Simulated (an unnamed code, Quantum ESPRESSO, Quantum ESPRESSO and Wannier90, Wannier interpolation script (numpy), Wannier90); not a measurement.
**AgAu: intrinsic spin Hall effect**

Aim: the intrinsic spin Hall conductivity of AgAu and its change with filling.

Calculated with Quantum ESPRESSO and Wannier90; PBE, plane waves, spinors with spin–orbit coupling; Wannier interpolation.

### 1. The structure

It takes space group P-6m2 (No. 187, hexagonal). The conventional cell has a = 2.935 Å, b = 2.935 Å, c = 4.697 Å, α = 90.00°, β = 90.00°, γ = 120.00°. Ag has 6 Au at 2.90 Å and 6 Ag at 2.94 Å nearest. Nearest to Au lie 6 Ag at 2.90 Å and 6 Au at 2.94 Å. Farther neighbours are not listed.

Coordinates:

```cif
data_structure
_symmetry_space_group_name_H-M 'P 1'
_symmetry_Int_Tables_number 1
_cell_length_a 2.9352
_cell_length_b 2.9352
_cell_length_c 4.6969
_cell_angle_alpha 90.000
_cell_angle_beta 90.000
_cell_angle_gamma 120.000
_cell_volume 35.04
loop_
_atom_site_label
_atom_site_type_symbol
_atom_site_fract_x
_atom_site_fract_y
_atom_site_fract_z
_atom_site_occupancy
Ag1 Ag 0.00000 0.00000 0.50000 1
Au2 Au 0.66667 0.33333 0.00000 1
```

The cell is taken from the Materials Project. The cell comes from a database of computed structures and need not be a phase that has been made.

### 2. The state with spin–orbit coupling

A spin Hall current needs spin–orbit coupling here, so the states are spinors from the start. The run fixes the density and the energy scale for the windows of the Wannier step.

scf.in

```
&control
  calculation = 'scf', prefix = 'w', outdir = './tmp', pseudo_dir = './pseudo'
/
&system
  ibrav = 0, nat = 2, ntyp = 2
  ecutwfc = 70
  occupations = 'smearing', smearing = 'fd', degauss = 0.003675
  nbnd = 55
  noncolin = .true., lspinorb = .true.
/
&electrons
  conv_thr = 1e-09, mixing_beta = 0.4, mixing_mode = 'plain', electron_maxstep = 100
/
CELL_PARAMETERS angstrom
 2.93516660 0.00000000 0.00000000
 -1.46758330 2.54192884 0.00000000
 0.00000000 0.00000000 4.69690505
ATOMIC_SPECIES
 Ag 1.0 Ag.upf
 Au 1.0 Au.upf
ATOMIC_POSITIONS crystal
 Ag 0.00000000 0.00000000 0.50000000
 Au 0.66666667 0.33333333 0.00000000
K_POINTS automatic
 8 8 5 0 0 0
```

On the command line:

```
OMP_NUM_THREADS=1 mpirun -n 4 pw.x -nk 4 -in scf.in > scf.out
```

Log:

```text
[excerpt: banner, timings and solver notes left out]
Program PWSCF v.7.5 starts
     bravais-lattice index     =            0
     lattice parameter (alat)  =       5.5467  a.u.
     unit-cell volume          =     236.4855 (a.u.)^3
     number of atoms/cell      =            2
     number of atomic types    =            2
     number of electrons       =        38.00
     number of Kohn-Sham states=           55
     kinetic-energy cutoff     =      70.0000  Ry
     charge density cutoff     =     280.0000  Ry
     scf convergence threshold =      1.0E-09
     mixing beta               =       0.4000
     number of iterations used =            8  plain     mixing
     Exchange-correlation= PBE
                           (   1   4   3   4   0   0   0)
     Non magnetic calculation with spin-orbit
     celldm(1)=   5.546661  celldm(2)=   0.000000  celldm(3)=   0.000000
     celldm(4)=   0.000000  celldm(5)=   0.000000  celldm(6)=   0.000000
     crystal axes: (cart. coord. in units of alat)
               a(1) = (   1.000000   0.000000   0.000000 )
               a(2) = (  -0.500000   0.866025   0.000000 )
               a(3) = (   0.000000   0.000000   1.600218 )
     reciprocal axes: (cart. coord. in units 2 pi/alat)
               b(1) = (  1.000000  0.577350 -0.000000 )
               b(2) = (  0.000000  1.154701  0.000000 )
               b(3) = (  0.000000 -0.000000  0.624915 )
     PseudoPot. # 1 for Ag read from file:
     ./pseudo/Ag.upf
     Pseudo is Norm-conserving + core correction, Zval = 19.0
     Generated using ONCVPSP code by D. R. Hamann
     PseudoPot. # 2 for Au read from file:
     ./pseudo/Au.upf
     Pseudo is Norm-conserving + core correction, Zval = 19.0
     Generated using ONCVPSP code by D. R. Hamann
     atomic species   valence    mass     pseudopotential
     Ag               19.00     1.00000     Ag( 1.00)
     Au               19.00     1.00000     Au( 1.00)
     12 Sym. Ops. (no inversion) found
   Cartesian axes
     site n.     atom                  positions (alat units)
         1        Ag     tau(   1) = (   0.0000000   0.0000000   0.8001088  )
         2        Au     tau(   2) = (   0.5000000   0.2886751   0.0000000  )
     number of k points=    30  Fermi-Dirac smearing, width (Ry)=  0.0037
                       cart. coord. in units 2pi/alat
        k(    1) = (   0.0000000   0.0000000   0.0000000), wk =   0.0031250
        k(    2) = (   0.0000000   0.0000000   0.1249830), wk =   0.0062500
[... cut ...]
   -35.3931 -35.3928 -35.3624 -35.3623 -34.0591 -34.0584 -34.0228 -34.0227
    12.2497  12.3570  12.6569  12.7141  12.7686  12.8001  13.3558  13.3626
    13.6174  13.7469  13.8731  14.1568  14.6610  14.7716  15.4034  15.4208
    15.8715  15.9135  16.0544  16.0749  19.8683  19.9249  20.5464  20.6021
    23.1494  23.2079  26.2479  26.6411  27.2733  27.5313  27.9657  28.0651
    29.5878  29.6105  30.6008  30.6602  31.4748  31.5464  41.1922
          k = 0.2500 0.5774 0.1250 (  2340 PWs)   bands (ev):
   -86.8553 -86.8553 -73.4335 -73.4335 -50.5430 -50.5429 -40.4702 -40.4699
   -35.3938 -35.3927 -35.3629 -35.3622 -34.0585 -34.0582 -34.0227 -34.0221
    12.2373  12.4617  12.6568  12.6715  12.8434  12.9605  13.0898  13.2792
    13.6553  13.7801  14.0213  14.2109  14.5592  14.8727  15.2389  15.4783
    15.7565  15.7744  15.9502  16.1194  20.1293  20.1547  20.8540  20.9064
    23.5165  23.6142  24.6122  24.8607  25.6863  25.8910  28.4575  28.5058
    30.5307  30.7897  31.4071  31.5682  33.5143  33.5239  40.7542
          k = 0.2500 0.5774 0.2500 (  2324 PWs)   bands (ev):
   -86.8552 -86.8552 -73.4333 -73.4333 -50.5431 -50.5429 -40.4703 -40.4699
   -35.3946 -35.3927 -35.3637 -35.3620 -34.0584 -34.0570 -34.0226 -34.0211
    12.2798  12.4892  12.5543  12.7825  12.9017  12.9613  13.2304  13.2664
    13.6565  13.8371  14.1063  14.2249  14.5502  14.6882  15.0128  15.1565
    15.5655  15.8020  16.0902  16.2004  20.8251  20.9144  21.4160  21.6771
    22.4197  22.7021  24.0798  24.2628  24.9669  25.1537  26.6684  26.7197
    33.1980  33.4105  33.7053  33.8141  36.0993  36.1508  38.1528
     the Fermi energy is    18.3252 ev
!    total energy              =    -605.41593394 Ry
     estimated scf accuracy    <          4.1E-11 Ry
     smearing contrib. (-TS)   =      -0.00040183 Ry
     internal energy E=F+TS    =    -605.41553211 Ry
     The total energy is F=E-TS. E is the sum of the following terms:
     one-electron contribution =    -208.85927223 Ry
     hartree contribution      =     125.28418045 Ry
     xc contribution           =     -97.01912069 Ry
     ewald contribution        =    -424.82131964 Ry
     convergence has been achieved in  10 iterations
     XML data file, charge density, pseudopotentials, collected wavefunctions
     Called by init_run:
     Called by electrons:
     Called by c_bands:
     Called by *egterg:
     Called by h_psi:
                                        0.00s GPU  (     301 calls)
     General routines
     Parallel routines
=------------------------------------------------------------------------------=
   JOB DONE.
=------------------------------------------------------------------------------=
=------------------------------------------------------------------------------=
   JOB DONE.
=------------------------------------------------------------------------------=
```

The job ended after 15 s (4 MPI ranks of AMD EPYC 9B45 (Zen 5), shared host).

Read from the output:

```yaml
fermi_energy: 18.33 eV
```

The run, held to time reversal, converged; its Fermi energy lies at 18.33 eV on this program's zero.

### 3. States along a path

A path that lies mostly off the mesh serves as the test of the interpolation.

bands.in

```
&control
  calculation = 'bands', prefix = 'w', outdir = './tmp', pseudo_dir = './pseudo', verbosity = 'low'
/
&system
  ibrav = 0, nat = 2, ntyp = 2
  ecutwfc = 70
  occupations = 'smearing', smearing = 'fd', degauss = 0.003675
  nbnd = 55
  noncolin = .true., lspinorb = .true.
/
&electrons
  conv_thr = 1e-09, mixing_beta = 0.4, mixing_mode = 'plain', electron_maxstep = 100, diago_full_acc = .true.
/
CELL_PARAMETERS angstrom
 2.93516660 0.00000000 0.00000000
 -1.46758330 2.54192884 0.00000000
 0.00000000 0.00000000 4.69690505
ATOMIC_SPECIES
 Ag 1.0 Ag.upf
 Au 1.0 Au.upf
ATOMIC_POSITIONS crystal
 Ag 0.00000000 0.00000000 0.50000000
 Au 0.66666667 0.33333333 0.00000000
K_POINTS crystal_b
6
 0.00000000 0.00000000 0.00000000 10
 0.50000000 -0.00000000 0.00000000 10
 0.33333333 0.33333333 0.00000000 10
 0.00000000 0.00000000 0.00000000 10
 0.00000000 0.00000000 0.50000000 10
 0.50000000 -0.00000000 0.50000000 10
```

On the command line:

```
OMP_NUM_THREADS=1 mpirun -n 4 pw.x -nk 4 -in bands.in > bands.out
```

Log:

```text
[excerpt: banner, timings and solver notes left out]
[banner, memory and clock lines left out]
     bravais-lattice index     =            0
     lattice parameter (alat)  =       5.5467  a.u.
     unit-cell volume          =     236.4855 (a.u.)^3
     number of atoms/cell      =            2
     number of atomic types    =            2
     number of electrons       =        38.00
     number of Kohn-Sham states=           55
     kinetic-energy cutoff     =      70.0000  Ry
     charge density cutoff     =     280.0000  Ry
     Exchange-correlation= PBE
[...]
-86.8560 -86.8560 -73.4345 -73.4345 -50.5406 -50.5406 -40.4672 -40.4672
   -35.4003 -35.4003 -35.3472 -35.3472 -34.0729 -34.0729 -33.9921 -33.9921
    11.7371  11.7371  12.0644  12.0644  12.6701  12.6701  12.8605  12.8605
    14.4578  14.4578  14.8483  14.8483  15.4130  15.4130  15.4997  15.4997
    16.0093  16.0093  16.6632  16.6632  18.6494  18.6494  19.1817  19.1817
    21.6978  21.6978  23.3161  23.3161  30.8831  30.8831  31.9074  31.9074
    32.3945  32.3945  32.5950  32.5950  34.6709  34.6709  35.3190
     XML data file, pseudopotentials, collected wavefunctions
                                        0.00s GPU  (     512 calls)
                                        0.00s GPU  (     512 calls)
```

Elapsed: 15 s, on 4 MPI ranks; 58 s of CPU time.

### 4. Non-self-consistent run

This interface needs every point of a uniform mesh, without symmetry, and many empty states for the outer window.

nscf.in

```
&control
  calculation = 'nscf', prefix = 'w', outdir = './tmp', pseudo_dir = './pseudo', verbosity = 'low'
/
&system
  ibrav = 0, nat = 2, ntyp = 2
  ecutwfc = 70
  occupations = 'smearing', smearing = 'fd', degauss = 0.003675
  nbnd = 90
  noncolin = .true., lspinorb = .true.
  nosym = .true., noinv = .true.
/
&electrons
  conv_thr = 1e-09, mixing_beta = 0.4, mixing_mode = 'plain', electron_maxstep = 100, diago_full_acc = .true.
/
CELL_PARAMETERS angstrom
 2.93516660 0.00000000 0.00000000
 -1.46758330 2.54192884 0.00000000
 0.00000000 0.00000000 4.69690505
ATOMIC_SPECIES
 Ag 1.0 Ag.upf
 Au 1.0 Au.upf
ATOMIC_POSITIONS crystal
 Ag 0.00000000 0.00000000 0.50000000
 Au 0.66666667 0.33333333 0.00000000
K_POINTS crystal
75
 0.0000000000 0.0000000000 0.0000000000 0.01333333
 0.0000000000 0.0000000000 0.3333333333 0.01333333
 0.0000000000 0.0000000000 0.6666666667 0.01333333
 ... (the rest of the uniform mesh)
```

On the command line:

```
OMP_NUM_THREADS=1 mpirun -n 4 pw.x -nk 4 -in nscf.in > nscf.out
```

Log:

```text
[excerpt: banner, timings and solver notes left out]
[banner, memory and clock lines left out]
     bravais-lattice index     =            0
     lattice parameter (alat)  =       5.5467  a.u.
     unit-cell volume          =     236.4855 (a.u.)^3
     number of atoms/cell      =            2
     number of atomic types    =            2
     number of electrons       =        38.00
     number of Kohn-Sham states=           90
     kinetic-energy cutoff     =      70.0000  Ry
     charge density cutoff     =     280.0000  Ry
[...]
39.5426  39.6163  40.2809  40.5462  41.9873  42.0871  42.9168  43.0711
    45.2929  45.3686  46.6319  46.6894  47.4347  47.5171  47.8759  47.9914
    50.2200  50.2687  51.1729  51.2760  52.8106  52.8355  53.6810  53.8063
    54.3466  54.5403  56.1963  56.2265  57.1706  57.5036  58.1721  58.4211
    58.9855  59.3901
     the Fermi energy is    19.0549 ev
     (compare with:    18.3252 eV, computed in scf)
     XML data file, pseudopotentials, collected wavefunctions
                                        0.00s GPU  (     717 calls)
                                        0.00s GPU  (     717 calls)
```

Elapsed: 40 s, on 4 MPI ranks; 2.7 min of CPU time.

### 5. Overlaps, projections and spin matrices

Overlaps between neighbouring points give spreads and the position operator; the spin matrices serve the spin current.

pw2wan.in

```
&inputpp
  outdir = './tmp', prefix = 'w', seedname = 'w'
  write_mmn = .true., write_amn = .true., write_spn = .true., spn_formatted = .true.
/
```

On the command line:

```
OMP_NUM_THREADS=1 mpirun -n 4 pw2wannier90.x -in pw2wan.in > pw2wannier90.out
```

Log:

```text
[excerpt: banner, timings and solver notes left out]
[banner, memory and clock lines left out]
     Reading nscf_save data
     ./tmp/w.save/
     IMPORTANT: XC functional enforced from input :
     Exchange-correlation= PBE
                           (   1   4   3   4   0   0   0)
     Any further DFT definition will be discarded
     Please, verify this is what you really want
     Reading collected, re-writing distributed wavefunctions
      Spin CASE ( non-collinear )
  Wannier mode is: standalone
  -----------------
  *** Reading nnkp
  -----------------
[...]
0.000000    0.000000    0.800109  1  1  1    1.000000
[... cut ...]
  *** Compute  A projections
  Number of local k points =       75
  AMN calculated
  ---------------
  *** Compute  M
  ---------------
  Number of local k points =       75
  MMN calculated
  ------------------
  *** Compute  Spin
  ------------------
  Number of local k points =       75
  SPIN calculated
  *** Orbital terms are not computed
  *** SHC terms are not computed
  ----------------
  *** Write bands
  ----------------
  *** Plot info is not printed
  *** Parity info is not printed
  ------------
  *** Stop pp
  ------------
     Internal routines:
     Internal routines:
```

It took 13 s on 4 MPI ranks; 52 s of CPU time.

### 6. Wannier90

The subspace is chosen for smoothness across the zone with the frozen states kept; with no localisation steps the functions are the projections of the trial orbitals on that subspace.

w.win

```
num_wann = 36
num_bands = 74
exclude_bands = 1-16
dis_win_max = 56.1
dis_froz_max = 21.33
dis_num_iter = 40
dis_conv_tol = 1e-7
dis_mix_ratio = 0.8
num_iter = 0
conv_tol = 1e-6
conv_window = 4
num_print_cycles = 50
guiding_centres = true
spinors = true
spn_formatted = true
write_u_matrices = true
begin projections
f=0.000000,0.000000,0.500000:s;p;d
f=0.666667,0.333333,0.000000:s;p;d
end projections
begin unit_cell_cart
ang
 2.93516660 0.00000000 0.00000000
 -1.46758330 2.54192884 0.00000000
 0.00000000 0.00000000 4.69690505
end unit_cell_cart
begin atoms_frac
Ag 0.00000000 0.00000000 0.50000000
Au 0.66666667 0.33333333 0.00000000
end atoms_frac
mp_grid = 5 5 3
begin kpoints
 0.0000000000 0.0000000000 0.0000000000
 0.0000000000 0.0000000000 0.3333333333
 0.0000000000 0.0000000000 0.6666666667
 ... (the rest of the uniform mesh)
end kpoints
```

On the command line:

```
OMP_NUM_THREADS=1 mpirun -n 4 wannier90.x w > wannier90.out
```

Log:

```text
[excerpt: banners, tables of k-points and intermediate centres left out]
                                    SYSTEM
                                    ------
                              Lattice Vectors (Ang)
                    a_1     2.935167   0.000000   0.000000
                    a_2    -1.467583   2.541929   0.000000
                    a_3     0.000000   0.000000   4.696905
                   Unit Cell Volume:      35.04354  (Ang^3)
                        Reciprocal-Space Vectors (Ang^-1)
                    b_1     2.140657   1.235909  -0.000000
                    b_2     0.000000   2.471818   0.000000
                    b_3     0.000000  -0.000000   1.337729
 *----------------------------------------------------------------------------*
 |   Site       Fractional Coordinate          Cartesian Coordinate (Ang)     |
 +----------------------------------------------------------------------------+
 | ag   1   0.00000   0.00000   0.50000   |    0.00000   0.00000   2.34845    |
 | au   1   0.66667   0.33333   0.00000   |    1.46758   0.84731   0.00000    |
 *----------------------------------------------------------------------------*
                                ------------
                                K-POINT GRID
[... cut ...]
  WF centre and spread   18  (  0.000000, -0.001277,  2.348453 )     0.65724491
  WF centre and spread   19  (  1.467582,  0.847310,  0.000000 )     1.84103199
  WF centre and spread   20  (  1.467582,  0.847310, -0.000000 )     1.84103199
  WF centre and spread   21  (  1.467590,  0.847306, -0.000000 )     2.06200263
  WF centre and spread   22  (  1.467590,  0.847306, -0.000000 )     2.06200263
  WF centre and spread   23  (  1.467590,  0.850507,  0.000000 )     2.01973790
  WF centre and spread   24  (  1.467590,  0.850507, -0.000000 )     2.01973790
  WF centre and spread   25  (  1.467589,  0.843878,  0.000000 )     2.01974546
  WF centre and spread   26  (  1.467589,  0.843878, -0.000000 )     2.01974546
  WF centre and spread   27  (  1.467582,  0.847310, -0.000000 )     0.77939869
  WF centre and spread   28  (  1.467582,  0.847310,  0.000000 )     0.77939869
  WF centre and spread   29  (  1.467577,  0.852682,  0.000000 )     0.79729346
  WF centre and spread   30  (  1.467577,  0.852682,  0.000000 )     0.79729346
  WF centre and spread   31  (  1.467584,  0.841861,  0.000000 )     0.79729302
  WF centre and spread   32  (  1.467584,  0.841861, -0.000000 )     0.79729302
  WF centre and spread   33  (  1.467578,  0.846897, -0.000000 )     0.78322569
  WF centre and spread   34  (  1.467578,  0.846897,  0.000000 )     0.78322569
  WF centre and spread   35  (  1.467577,  0.847725, -0.000000 )     0.78322591
  WF centre and spread   36  (  1.467577,  0.847725, -0.000000 )     0.78322591
  Sum of centres and spreads ( 26.416497, 15.255758, 42.272145 )    45.70010034
         Spreads (Ang^2)       Omega I      =    26.509293642
        ================       Omega D      =     0.009063328
                               Omega OD     =    19.181743386
    Final Spread (Ang^2)       Omega Total  =    45.700100357
 Writing checkpoint file w.chk... done
 *---------------------------------------------------------------------------*
 |                               PLOTTING                                    |
 *---------------------------------------------------------------------------*
 *===========================================================================*
 *===========================================================================*
 All done: wannier90 exiting
```

Wannier90's subspace iteration was stopped at its cap, which is common practice; the check of the interpolation is the first test of the model.

Read from the output:

```yaml
gauge_invariant_spread: 26.51 Å²
diagonal_spread: 0.009063 Å²
off_diagonal_spread: 19.18 Å²
total_spread: 45.70 Å²
```

[end of part 1 of 2]

[Logs and program files are shortened in this print: banners, set-up blocks, solver, clock and traceback lines can be left out without a mark of their own.]

[Logs are printed without paths, hosts, clocks, repeated set-up lines and the standing remarks that a program may print on its own settings, such as how far it seeks lower states.]

[Hosts, paths, dates, database ids (printed as entryN), source tags and the programs' standing remarks are cut or masked in the printed files.]

[Where a cell is said to come from a database of computed structures, the database is the Materials Project.]

[Lattice constants of own cells that a recipe calls measured were typed without a cited source.]
